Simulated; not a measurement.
**Optical response of a layer of WO2 (model structure)**

Aim: how much light one layer of WO2 (model structure) absorbs, and at which energies. The structure is a model built here, which may or may not match a known phase.

Calculated with an electronic-structure code; DFT, PBE, plane-wave PAW, default files, scalar-relativistic, independent-particle optical response without local fields.

Most raw output is cut from this account.

### Step 1. The structure

The cell holds 3 atoms: 1 W and 2 O. Its edges and angles: a = 2.583 Å, b = 2.583 Å, c = 28.861 Å, α = 90.0°, β = 90.0°, γ = 120.0°. All S replaced by O in a single layer of WS2. Vacuum lies along c. The height across the vacuum is the one that the program set for its solve, not the one typed.

Structure file:

```cif
data_structure
_symmetry_space_group_name_H-M 'P 1'
_symmetry_Int_Tables_number 1
_cell_length_a 2.5828
_cell_length_b 2.5828
_cell_length_c 28.8607
_cell_angle_alpha 90.000
_cell_angle_beta 90.000
_cell_angle_gamma 120.000
_cell_volume 166.73
loop_
_atom_site_label
_atom_site_type_symbol
_atom_site_fract_x
_atom_site_fract_y
_atom_site_fract_z
_atom_site_occupancy
W1 W 0.66667 0.33333 0.33123 1
O2 O 0.00000 0.00000 0.37506 1
O3 O 0.00000 0.00000 0.28739 1
```

### Step 2. Relaxation

Spectra hang on bond lengths, so the cell is first brought to its minimum.

This step: DFT, PBE, plane-wave PAW, default files, scalar-relativistic, relaxation.

The input, input.yaml:

```yaml
crystal:
  lattice:
    - [2.58275601, 0.0, 0.0]
    - [-1.29137801, 2.23673232, 0.0]
    - [0.0, 0.0, 19.11892362]
  atoms:
    - { symbol: W, position: [0.66666667, 0.33333333, 0.5] }
    - { symbol: O, position: [0.0, 0.0, 0.56617403] }
    - { symbol: O, position: [0.0, 0.0, 0.43382597] }
  periodic: [true, true, false]
kpoints:
  mp_grid: { grid: [12, 12, 1] }
scf:
  occupations: { method: fermi_dirac, width: 0.05 }
hamiltonian:
  xc: pbe
  pseudopotentials: { kind: paw }
output:
  forces: true
  stress: true
relax:
  f_tol: 0.02
  max_steps: 50
  cell: {}
```

On the command line:

```console
$ dft run input.yaml --threads 4 --pin off --max-ram 8192MiB --backend cpu --events-out ev --progress --plain --runs-dir out
```

It took 40 s on 4 threads of Arm Neoverse N1, shared host; peak memory 0.44 GiB.

With the open boundary the program solves in a cell lengthened to 28.9 Å along the normal; volumes below are of that cell.

Relaxation path:

| step | energy less that of the first step (eV) | largest force component (eV/Å) | volume (Å³) |
| --- | --- | --- | --- |
| 1 | 0.0000 | 1.8410 | 166.73 |
| 2 | -1.1960 | 0.5286 | 183.46 |
| 3 | -1.4585 | 0.1706 | 195.15 |
| 4 | -1.4698 | 0.0416 | 198.20 |
| 5 | -1.4697 | 0.0059 | 198.54 |
| 6* | -1.5542 | 0.0199 | 198.54 |
| 7 | -1.5574 | 0.0015 | 200.49 |
| 8 | -1.5572 | 0.0029 | 200.76 |
| 9* | -1.5591 | 0.0034 | 200.76 |

Relaxation steps marked * repeat the geometry before them on a plane-wave basis chosen anew for their cell, so energy and pressure can jump there.

The run keeps the 12 symmetry operations that it works with, so distortions that break them were not tested.

| cell as run | before | after | change |
| --- | --- | --- | --- |
| a (Å) | 2.583 | 2.834 | +9.7 % |
| b (Å) | 2.583 | 2.834 | +9.7 % |

The atoms that moved most (Å, along periodic axes as changes of fractional coordinates times the final cell, across vacuum about the mean position):

| atom | dx | dy | dz | length |
| --- | --- | --- | --- | --- |
| O2 | 0.000 | 0.000 | -0.029 | 0.029 |
| O3 | 0.000 | 0.000 | 0.029 | 0.029 |

Final coordinates:

```cif
data_structure
_symmetry_space_group_name_H-M 'P 1'
_symmetry_Int_Tables_number 1
_cell_length_a 2.8341
_cell_length_b 2.8341
_cell_length_c 28.8607
_cell_angle_alpha 90.000
_cell_angle_beta 90.000
_cell_angle_gamma 120.000
_cell_volume 200.76
loop_
_atom_site_label
_atom_site_type_symbol
_atom_site_fract_x
_atom_site_fract_y
_atom_site_fract_z
_atom_site_occupancy
W1 W 0.66667 0.33333 0.33123 1
O2 O 0.00000 0.00000 0.37405 1
O3 O 0.00000 0.00000 0.28841 1
```

The relaxation ends with a largest force component of 0.0034 eV/Å.

### Step 3. Ground state and bands

First the ground state: is it a metal or has it a gap?

This step: DFT, PBE, plane-wave PAW, default files, scalar-relativistic, ground state.

The cell differs from the one that the last finished run ended in (c 28.861 → 17.470 Å).

The input, input.yaml:

```yaml
crystal:
  lattice:
    - [2.834118549, 3.2e-09, 0.0]
    - [-1.4170592772, 2.4544186592, 0.0]
    - [0.0, 0.0, 17.47]
  atoms:
    - { symbol: W, position: [0.6666666667, 0.3333333333, 0.5] }
    - { symbol: O, position: [0.0, 0.0, 0.5707376637] }
    - { symbol: O, position: [0.0, 0.0, 0.4292623363] }
kpoints:
  mp_grid: { grid: [11, 11, 1] }
  band_path:
    path:
      - [0.0, 0.0, 0.0]
      - [0.5, 0.0, 0.0]
      - [0.33333333, 0.33333333, 0.0]
      - [0.0, 0.0, 0.0]
    npoints: 20
scf:
  occupations: { method: fermi_dirac, width: 0.05 }
  n_extra_bands: 7
hamiltonian:
  xc: pbe
  pseudopotentials: { kind: paw }
output:
  forces: true
  stress: true
  populations: true
  write_bands: true
```

Wall time 8.8 s (4 threads); peak memory 0.41 GiB; 25 s of CPU time.

Read-outs, printed or worked out from the files:

```
free energy                  : -11520.5203 eV
Fermi energy                 : -0.1023 eV
gap by band count            : 1.534 eV
electrons                    : 26
symmetry operations          : 12
gap on the path              : 1.370 eV
least direct gap on the path : 1.902 eV
```

There is a gap, 1.37 eV on the path, so no carriers' term is needed.

Electronic bands along the path, in eV, zero at the Fermi level; v1 is the highest filled band, c1 the lowest empty one:

| point | v4 | v3 | v2 | v1 | c1 | c2 | c3 | c4 |
| --- | --- | --- | --- | --- | --- | --- | --- | --- |
| Γ | -5.22 | -5.22 | -4.25 | -0.72 | 1.18 | 1.18 | 2.13 | 2.21 |
| halfway | -6.10 | -5.64 | -3.99 | -2.31 | 1.64 | 2.00 | 2.15 | 3.44 |
| M | -6.79 | -4.74 | -4.26 | -2.17 | 2.47 | 2.93 | 2.93 | 4.43 |
| halfway | -5.81 | -5.27 | -4.32 | -2.44 | 1.53 | 3.27 | 3.49 | 4.35 |
| K | -6.44 | -5.16 | -4.64 | -2.31 | 0.65 | 3.67 | 3.81 | 4.32 |
| halfway | -6.06 | -5.46 | -3.90 | -2.64 | 1.72 | 2.28 | 2.29 | 3.67 |
| Γ | -5.22 | -5.22 | -4.25 | -0.72 | 1.18 | 1.18 | 2.13 | 2.21 |

### Step 4. Spectrum

The spectrum is a sum over vertical transitions between filled and empty bands at the fixed density, so many empty bands are needed.

This step: DFT, PBE, plane-wave PAW, default files, scalar-relativistic, independent-particle optical response without local fields.

input.yaml, the sections that differ from step 3:

```yaml
kpoints:
  mp_grid: { grid: [11, 11, 1] }
scf:
  occupations: { method: fixed }
output:
  optics:
    e_range: [0, 15]
    de: 0.05
    sigma: 0.1
    nscf_kmesh: { grid: [21, 21, 1] }
    bands: { spectra_wanted_up_to: 15 }
# crystal, hamiltonian: as in step 3
```

Wall time 48 s (4 threads); peak memory 0.75 GiB; 2.5 min of CPU time.

Numbers from this step:

```
static polarisability along x                         : 4.303 Å
onset (0.5 % absorbance, or the direct gap if higher) : 1.902 eV
strongest absorbance peak                             : 8.914 eV
peak absorbance                                       : 25.15 %
least direct gap on the mesh                          : 1.902 eV
bands summed                                          : 38
spectra valid up to                                   : 20.17 eV
program's estimate of the k-sum error in Im epsilon   : 0.07 %
electrons in the f-sum                                : 17.00
```

The absorbance of the free sheet, E ∥ x or y has structure finer than the step of the table below, so its rows give means over 0.5 eV, whole bins alone (the curve runs from 0 to 15 eV). Peaks (eV: height): 4.70: 22.2, 5.15: 10.9, 5.95: 11.6, 7.70: 19.9, 8.90: 25.1.

Table of absorbance of the free sheet, E ∥ x or y by photon energy; means over each step:

photon energy (eV), absorbance of the free sheet, E ∥ x or y (%) and a bar:
```
      1.0        0.0 
      1.5        0.0 
      2.0        3.3 #####
      2.5        4.1 ######
      3.0        6.7 ##########
      3.5        9.1 #############
      4.0       11.1 ################
      4.5       17.4 #########################
      5.0       10.1 ###############
      5.5        5.9 #########
      6.0        8.7 #############
      6.5        4.1 ######
      7.0        7.4 ###########
      7.5       16.5 ########################
      8.0       16.9 #########################
      8.5       18.3 ###########################
      9.0       20.6 ##############################
      9.5       13.4 ####################
     10.0       10.2 ###############
     10.5        6.7 ##########
     11.0        5.3 ########
     11.5        5.1 #######
     12.0        4.2 ######
     12.5        4.1 ######
     13.0        3.4 #####
     13.5        3.2 #####
     14.0        3.1 #####
     14.5        3.4 #####
```

The Im polarisability per area, E ∥ x or y has structure finer than the step of the table below, so its rows give means over 0.5 eV, whole bins alone (the curve runs from 0 to 15 eV). Peaks (eV: height): 2.05: 3.80, 4.70: 9.72, 5.15: 3.76, 5.95: 3.49, 7.70: 5.15, 8.90: 6.08.

Im polarisability per area, E ∥ x or y against photon energy; means over each step:

photon energy (eV), Im polarisability per area, E ∥ x or y (Å) and a bar:
```
      1.0       0.00 
      1.5       0.00 
      2.0       2.63 ###########
      2.5       2.69 ###########
      3.0       3.74 ###############
      3.5       4.54 ##################
      4.0       4.92 ####################
      4.5       7.46 ##############################
      5.0       3.65 ###############
      5.5       1.80 #######
      6.0       2.53 ##########
      6.5       1.03 ####
      7.0       1.83 #######
      7.5       4.19 #################
      8.0       4.04 ################
      8.5       4.20 #################
      9.0       4.68 ###################
      9.5       2.60 ##########
     10.0       1.80 #######
     10.5       1.08 ####
     11.0       0.81 ###
     11.5       0.74 ###
     12.0       0.58 ##
     12.5       0.54 ##
     13.0       0.42 ##
     13.5       0.39 ##
     14.0       0.36 #
     14.5       0.38 ##
```

Re polarisability per area, E ∥ x or y against photon energy:

| photon energy (eV) | Re polarisability per area, E ∥ x or y (Å) |
| --- | --- |
| 0.0 | 4.30 |
| 0.5 | 4.38 |
| 1.0 | 4.67 |
| 1.5 | 5.43 |
| 2.0 | 6.78 |
| 2.5 | 4.52 |
| 3.0 | 6.12 |
| 3.5 | 3.73 |
| 4.0 | 3.47 |
| 4.5 | 2.79 |
| 5.0 | -0.693 |
| 5.5 | -0.555 |
| 6.0 | -0.133 |
| 6.5 | 0.781 |
| 7.0 | 2.61 |
| 7.5 | 2.46 |
| 8.0 | 0.119 |
| 8.5 | 0.613 |
| 9.0 | -2.81 |
| 9.5 | -2.31 |
| 10.0 | -2.12 |
| 10.5 | -1.91 |
| 11.0 | -1.43 |
| 11.5 | -1.22 |
| 12.0 | -1.03 |
| 12.5 | -0.949 |
| 13.0 | -0.741 |
| 13.5 | -0.625 |
| 14.0 | -0.500 |
| 14.5 | -0.394 |
| 15.0 | -0.402 |

### Step 5. Static response with local fields

Perturbation theory gives the static response with local fields and the functional's kernel, and it needs no empty bands.

This step: DFT, PBE, plane-wave PAW, default files, scalar-relativistic, static field response by perturbation theory with local fields.

input.yaml, the sections that differ from step 4:

```yaml
crystal:
  lattice:
    - [2.834118549, 3.2e-09, 0.0]
    - [-1.4170592772, 2.4544186592, 0.0]
    - [0.0, 0.0, 17.47]
  atoms:
    - { symbol: W, position: [0.6666666667, 0.3333333333, 0.5] }
    - { symbol: O, position: [0.0, 0.0, 0.5707376637] }
    - { symbol: O, position: [0.0, 0.0, 0.4292623363] }
  periodic: [true, true, false]
dielectric: {}
# kpoints, scf, hamiltonian: as in step 4
# output: removed
```

Run time: 96 s. Hardware: 4 threads; peak memory 0.87 GiB; 3.6 min of CPU time.

Numbers from this step:

| Property | Result |
| --- | --- |
| static polarisability along x | 4.127 Å |

Polarisability per area with local fields (Å):

```
4.13 0.00 0.00
0.00 4.13 0.00
0.00 0.00 0.27
```

Diagonal elements. Born, by row:

| atom | Z*xx (e) | Z*yy (e) | Z*zz (e) |
| --- | --- | --- | --- |
| W1 | 3.399 | 3.399 | 0.412 |
| O2 | -1.7 | -1.7 | -0.206 |
| O3 | -1.7 | -1.7 | -0.206 |

The principal values of the polarisability per area with local fields are 0.27, 4.13 and 4.13 Å.

### Step 6. Outcome

```yaml
gap_on_the_path: 1.37 eV
least_direct_gap_on_the_path: 1.90 eV
static_polarisability_along_x: 4.30 Å
onset_0p5_absorbance_or_the_direct_gap_if_higher: 1.90 eV
strongest_absorbance_peak: 8.91 eV
peak_absorbance: 25.2 %
static_polarisability_along_x_static_response_with_local_fields: 4.13 Å
```

At this level (PBE, independent particles) the WO2 sheet has a static in-plane polarisability of 4.30 Å (4.13 Å with local fields) and absorbs 4.4 % of green light at normal incidence. The gap is indirect (1.37 eV), so absorption without phonons can begin only at the direct gap of 1.90 eV. Lines 0.1 eV wide carry a tail of absorption under the direct gap, past the threshold already at 1.81 eV. In the base run the highest peak of the absorbance is 25.2 % of normally incident light, at 8.91 eV (E ∥ x, up to 15 eV). With local fields and the functional's kernel the static response is 4.13 against 4.30 for independent particles (-4 %). In the base spectrum excitons and phonon-assisted transitions are missing, and so are local fields; PBE gaps are as a rule too small, which pulls the onset down and the polarisability up. In the base run ε includes the program's bounded estimate of what the bands above those summed add. Spin-orbit coupling is left out although heavy atoms are present. In the base run the cell is 17.5 Å high, and the in-plane polarisability is (ε − 1) times that height over 4π; a run in another cell uses its own height.

[Logs are printed without paths, hosts, clocks, repeated set-up lines and the standing remarks that a program may print on its own settings, such as how far it seeks lower states.]

[Hosts, paths, dates, database ids (printed as entryN), source tags and the programs' standing remarks are cut or masked in the printed files.]
